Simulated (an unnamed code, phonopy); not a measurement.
Records of electronic-structure calculations.

**Grüneisen parameters and expansion of CdSe (F-43m)**

It takes space group F-43m (No. 216, cubic). Conventional cell: a = 6.008 Å, b = 6.008 Å, c = 6.008 Å, α = 90.00°, β = 90.00°, γ = 90.00°. Cd has 4 Se at 2.60 Å nearest. Nearest to Se lie 4 Cd at 2.60 Å. Farther neighbours and most contacts between anions are not listed.

```
Cd Se
1.0
     0.00000    3.00390    3.00390
     3.00390    0.00000    3.00390
     3.00390    3.00390    0.00000
Cd Se
1 1
Direct
  0.00000 0.00000 0.00000
  0.75000 0.75000 0.75000
```

```
method                                 : DFT LDA, scalar-relativistic, plane waves, PAW
program                                : the unnamed code and phonopy 4.10.0
settings of one run                    : cutoff 420 eV, 12×12×12 k-mesh, fixed occupations, 4×4×4 q-mesh
cost                                   : 14 runs, 43 min in all on 4 threads of Arm Neoverse V2, shared host (the runs of this entry)
notes                                  : The program’s warnings: field response mesh resolution and phonon interpolation lacks quadrupole term. The log warns that the k-mesh is coarse for the response calculation and asks for a check on a denser one.
volume expansion coefficient at 300 K  : 11.16 1e-6/K
isothermal bulk modulus at 300 K       : 53.33 GPa
C_P at 300 K                           : 24.06 J/mol-atom/K
Grüneisen parameter at 300 K           : 0.406
mean mode Grüneisen parameter at 300 K : 0.371
```

Near room temperature CdSe expands by 11.2 × 10⁻⁶/K in volume by LDA, with C_P = 24.1 J/(mol K) per mole of atoms and B_T = 53.3 GPa. C_P at room temperature is 96 % of the classical 3R an atom.

[Logs are printed without paths, hosts, clocks, repeated set-up lines and the standing remarks that a program may print on its own settings, such as how far it seeks lower states.]

[Hosts, paths, dates, database ids (printed as entryN), source tags and the programs' standing remarks are cut or masked in the printed files.]

[A step with changed settings may run another functional than the one named; its input shows which.]
